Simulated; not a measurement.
# Na_i (8-fold void) (−1) in a 56-atom cell of Na2MoO4 (Fd-3m), part 2 of 2

Wanted: the geometry of Na_i (8-fold void) at charge −1 in Na2MoO4 (Fd-3m), and the states that it brings. We take a cell of 56 host atoms with 1 Na put in.

Plane-wave PAW DFT, PBEsol; relaxation and single points of a defect supercell at fixed charge in a uniform background.

So far: Set-up; Relaxation, PBEsol.

### Step 3. Single point on the relaxed structure

Level of this step: plane-wave PAW DFT, PBEsol; single point of a charged defect supercell on the structure relaxed with PBEsol.

Defect states can disperse in a cell of this size, so the energy is taken again at a 2×2×2 shifted mesh, on the relaxed structure. This run also reports how far each state near the gap is spread.

The sampling is now a 2×2×2 shifted mesh.

Input file qm1.point/input.yaml:

```yaml
crystal:
  checkpoint: "../qm1.relax_smeared.run"
  host: checkpoint
total_charge: -1
basis:
  ecutwfc: 420
  xc_grid: 2
hamiltonian:
  xc: pbesol
kpoints:
  mp_grid: { grid: [2, 2, 2], shift: [0.5, 0.5, 0.5] }
scf:
  occupations: { method: fermi_dirac, width: 0.01 }
  max_iter: 60
output:
  forces: true
  eigenvalues: true
  charged_corrections:
    epsilon: 2.94
    static_epsilon: 6.43
    defect_position: [0.0, 1.0, 0.0]
  eigenstates: { localisation: true }
  populations: true
  band_densities: [{ bands: [v1, v1] }, { bands: [c1, c1] }]
  write_density: true
  write_potential: true
  volumetric_format: npy
checkpoint:
  read: "../qm1.relax_smeared.run"
  write: "../qm1.point.run"
  compress: false
  write_wavefunctions: false
  write_every: 100000
```

Launch:

```sh
$ dft run input.yaml --threads 4 --pin off --max-ram 7536MiB --backend cpu --events-out ev --progress --plain --runs-dir out
```

Numbers of over 12 decimals in the logs are rounded to 6 here.

Output:

```text
[...]
crystal.checkpoint: the structure is that of <dir>, a `relax` run, at its step 6: its result, under pbesol at a charge of -1 e; 57 atoms read, 0 with a starting moment; crystal.structure_sha256 for this input is
[...]
Crystal: 57 atoms, lattice volume = 750.032 Å³
Basis set: ecut = 420 eV, 14771 PW (Γ), exchange–correlation on 128×128×128 points (8 copies of the dense FFT grid, shifted against one another)
Bands: 286, of which v1, the nominal top of the filled ones, is band 229 counted from 1 (228 counted from 0)
Symmetry: 1 space group operations
[...]
k-points: 4 of 8 (time reversal used)
[...]
Stability of the state it starts from, as read at its close in the unpolarized treatment: not read negative (Ritz values of 1 − χ₀K, real part plus size of imaginary part, from 1.0 to 1.9, by its mixing steps under no symmetry)
[...]
SCF iter  23: F=-82239.392771 eV  HF=-82239.392771 eV  |F-HF|=4.12e-8  |Δ(HF+E_count)|=   4.63e-9  Δρ=1.93e-6  dr2=5.14e-8  ethr=2.18e-11  ⟨swp⟩=9.0  Hψ=5678  notcnv=0
SCF 1 converged in 23 iterations: F = -82239.392771 eV  dr2 = 5.14e-8
[...]
SCF converged after 23 iterations
Free energy (F): -82239.392771 eV
[...]
Internal energy: -82239.345022 eV  (E = F + TS)
E sigma→0 (E₀):  -82239.368896 eV
Entropy (-TS):   -0.047749 eV (-0.838 meV/atom)
Fermi energy:    8.924431 eV
[...]
--- Forces (eV/Å), atoms counted from 1 ---
  atom   1  Na     0.00205194    -0.00129581     0.00262873
  atom   2  Na    -0.00141630     0.00292319     0.00645565
  [... 3 atoms left out ...]
  atom   6  Na    -0.00432217     0.00108990     0.00019667
  [... 5 atoms left out ...]
  atom  12  Na    -0.00504433     0.00019565    -0.00252090
  [... 2 atoms left out ...]
  atom  15  Na    -0.00057796    -0.00078406    -0.00196065
  [... 12 atoms left out ...]
  atom  28  O      0.01239738     0.01802534     0.01788079
  [... 11 atoms left out ...]
  atom  40  O      0.00116972     0.00927460     0.00069731
  atom  41  O      0.00305244    -0.00187684     0.01001644
  [... 4 atoms left out ...]
  atom  46  O     -0.00158450     0.00324083    -0.00140427
  [... 8 atoms left out ...]
  atom  55  O      0.01027492     0.00166548    -0.00164543
  [... 1 atom left out ...]
  atom  57  Na    -0.00392703    -0.00589755     0.00690050
  max |Σ_I F_I| component: 3.69e-5 eV/Å
--- Charged-cell corrections in eV (Makov–Payne, q = -1.000 e, ε = 2.940 of the electrons, 6.430 with the ions) ---
[...]
E_corr1          = +0.764750  (monopole, q²α_M/2εL)
  F Makov-Payne    = n/a  (the rows are of the electrons' constant alone; dft place-levels tells what screens the charge)
[...]
--- Band table (eV) ---
[...]
[... further k-points left out ...]
--- Löwdin populations: 57 sites ---
  site symbol       q [e]
     0     Na      8.2612
     1     Na      8.2660
  [... 3 atoms left out ...]
     5     Na      8.2603
  [... 5 atoms left out ...]
    11     Na      8.2602
  [... 2 atoms left out ...]
    14     Na      8.2600
  [... 12 atoms left out ...]
    27      O      6.7809
  [... 11 atoms left out ...]
    39      O      6.7403
    40      O      6.7852
  [... 4 atoms left out ...]
    45      O      6.7879
  [... 8 atoms left out ...]
    54      O      6.7865
  [... 1 atom left out ...]
    56     Na      8.2426
  spilling = 0.004815 (of n_electrons = 458.000000)
--- Band densities, each state counted as filled ---
  window                                       electrons  max residual (eV)  cut levels
  bands: [v1, v1]                               2.000000             2.5e-9           0
  bands: [c1, c1]                               2.000000             1.3e-8           1
```

Elapsed: 75 s, on 4 threads of Arm Neoverse V2, shared host; peak memory 3.8 GiB; 4.9 min of CPU time.

Reading the cycles: dr2 is the Hartree energy of the density residual (eV), the measure of convergence; HF is the Harris–Foulkes estimate of the energy, which meets the free energy F at convergence.

Under PBEsol at a 2×2×2 shifted mesh the largest force component on this structure is 0.03 eV/Å.

From eigenstates.tsv, first k-point; energies on the run's zero. The participation number counts the atoms that a state is spread over, of 57; bands count from 0.

| spin | band | energy (eV) | occupation | participation | largest share on | share |
| --- | --- | --- | --- | --- | --- | --- |
| both | 225 | 4.400 | 2.00 | 25.3 | O47 | 0.06 |
| both | 226 | 4.403 | 2.00 | 28.9 | O26 | 0.06 |
| both | 227 | 4.404 | 2.00 | 28.4 | O27 | 0.06 |
| both | 228 | 8.929 | 0.77 | 16.7 | Mo17 | 0.10 |
| both | 229 | 8.938 | 0.43 | 14.8 | Mo22 | 0.17 |
| both | 230 | 8.938 | 0.41 | 14.8 | Mo23 | 0.17 |
| both | 231 | 8.944 | 0.24 | 14.1 | Mo24 | 0.20 |
| both | 232 | 8.945 | 0.23 | 14.1 | Mo24 | 0.20 |
| both | 233 | 9.069 | 0.00 | 18.2 | Mo17 | 0.09 |
| both | 234 | 9.088 | 0.00 | 20.0 | Mo24 | 0.12 |
| both | 235 | 9.088 | 0.00 | 20.1 | Mo24 | 0.12 |

Löwdin populations of the atoms near the centre, and their excess over far atoms of the same element, which can also hold differences between inequivalent host sites (the log counts sites from 0):

| atom | distance from the centre (Å) | electrons | excess |
| --- | --- | --- | --- |
| Na57 | 0.02 | 8.243 | -0.024 |
| O46 | 2.12 | 6.788 | 0.061 |
| O55 | 2.12 | 6.786 | 0.060 |
| O41 | 2.13 | 6.785 | 0.058 |
| O28 | 2.14 | 6.781 | 0.054 |
| Na1 | 2.33 | 8.261 | -0.005 |
| Na12 | 2.34 | 8.260 | -0.006 |
| Na15 | 2.34 | 8.260 | -0.006 |

Electrostatic potential energy in the ac plane at fractional y = 0.000, through the centre, with atoms of Mo and Na within 0.45 Å of it. With pseudopotentials it is smooth inside the atoms' cores, unlike the true potential.

Values in eV, 13 rows by 16 columns, each cell a mean:
```
-30  -1   8  10  11   9  -6 -41 -47 -19   6  10  10   9   4 -21
  5   7   9  10  11  10   7   0  -2   5  10  11  10   9   8   6
 10  10  10  10  11  11  11  10  10  11  11  11  10  10  10  10
 10  11  11  11  10  10  10  10  10  10  10  10  11  11  11  11
  3   7  10  11  10   9   8   9   9   8   9  10  11  11   8   5
-39 -13   7  11  10   9   8   8   8   8   8  10  11   9  -3 -33
-53 -30   5  10  10   9   8   8   8   8   9  10  11   8 -13 -51
-25  -5   8  11  10   9   8   8   8   8   8  10  11  10   2 -19
  7   9  11  11  10   9   9   9   9   9   9  10  11  11  10   8
 11  11  11  11  11  11  11  11  11  11  11  11  11  11  11  11
  9   9   9  10  11  11  10   9   9  10  11  11  10   9   9   9
  2   6   8  10  11  10   4 -10 -15   0   9  11  10   9   7   3
-41  -4   7  10  11   8 -10 -49 -52 -27   5  10  10   9   3 -31
```
Columns run along a (9.1 Å; values clipped at the 3rd and 97th percentile), rows up along c (9.1 Å). Atoms in or near the plane, at fractional coordinates: Mo at (0.00, 0.50), Mo at (0.50, 0.00), Na at (0.00, 0.00).

Valence density in the ac plane at fractional y = 0.000, through the centre, with atoms of Mo and Na within 0.45 Å of it. It is the smooth field of the valence electrons, not physical close to the nuclei.

Ten steps, logarithmic in the rise over the least value, from '_' (0 e/Å³) to '@' (17 e/Å³), each cell a mean:
```
@@##::____________::==**####**--..__________..==%%
++--..__________..::--++**++==::..____________..==
..____..________....::::::::::::..________________
__________________................________________
__________________________________________________
__________________________________________________
__________________________________________________
____....____________________________________....__
..........________..______________________........
==--::::..________________________________..::--==
##**==::..________________________________..::++##
####++::..________________________________..--**##
####==::..________________________________..--++##
**++--::..________________________________..::==++
--::::....________________________________..::::::
........__________________________________........
__________________________________________________
__________________________________________________
__________________________________________________
__________________......____....__________________
______..________....::::..........________....____
::..____________..::::--====--::..____________....
##++..__________..::--**####++::..____________--**
@@##::____________::==######**--..__________..++@@
```
Columns run along a (9.1 Å), rows up along c (9.1 Å). Atoms in or near the plane, at fractional coordinates: Mo at (0.00, 0.50), Mo at (0.50, 0.00), Na at (0.00, 0.00).

From the caveats of place-levels on the PBEsol run of this state at a 2×2×2 shifted mesh, each cut to its opening words:

- charge −1: it parts from the run at its places by a charge that spreads by about 4.4 Å along one vector (1.6 Å or more is wide), by its potential at epsilon 2.94, taken [...]
- charge −1: its displacements don't fall off away from the defect: farther atoms stand 0.011 Å off the host's places

### Step 4. What came out

| Item | Value |
| --- | --- |
| charge | −1 |
| total moment | none, the run has no spin polarisation |
| energy over the lowest state of this charge, uncorrected | 0.07 eV |
| energy gained in the first finished relaxation of this state as set up | 3.44 eV, from the start as set up |
| largest displacement from the places given at the start | 0.38 Å |
| neighbours of Na57 | O 2.13, O 2.13, O 2.13, O 2.13, Na 2.34, Na 2.34, Na 2.34, Na 2.35 Å |
| states at the filling edge | filled in part |

**Reading.** At charge −1 the cell relaxes by 3.44 eV from its start (a figure that depends in part on that start) in its first finished relaxation; after the last one (PBEsol) atoms stand up to 0.38 Å from the places given at the start. place-levels (PBEsol) holds charge −1 at 2 μB (lowest) and 0 μB (0.07 eV over the lowest), and puts (0/−1) at 4.46 eV (with band filling) above the valence top, with a gap of 4.45 eV. Another run of this charge, with another spin or start, lies 0.07 eV lower under PBEsol at a 2×2×2 shifted mesh, a margin that sampling or further relaxation can turn. The energy fell by 3.438 eV from the randomly displaced start; against the sites as typed, Na15 ends farthest off, by 0.38 Å, once the mean shift is taken out. Under PBEsol at a 2×2×2 shifted mesh, some levels at the filling edge are filled in part, under a smearing of 0.01 eV. Fixed occupations did not converge here, and a width of 0.01 eV did. What this leaves open: PBEsol makes the gap too small and tends to spread out bound carriers.

[Logs are printed without paths, hosts, clocks, repeated set-up lines and the standing remarks that a program may print on its own settings, such as how far it seeks lower states.]

[Hosts, paths, dates, database ids (printed as entryN), source tags and the programs' standing remarks are cut or masked in the printed files.]

[A defect's name tells the site on which it was built; relaxed atoms can leave that site.]

[For some hosts the program warned that the k-mesh of the response run may be too coarse for force constants and the static dielectric constant; such warnings are not shown here.]
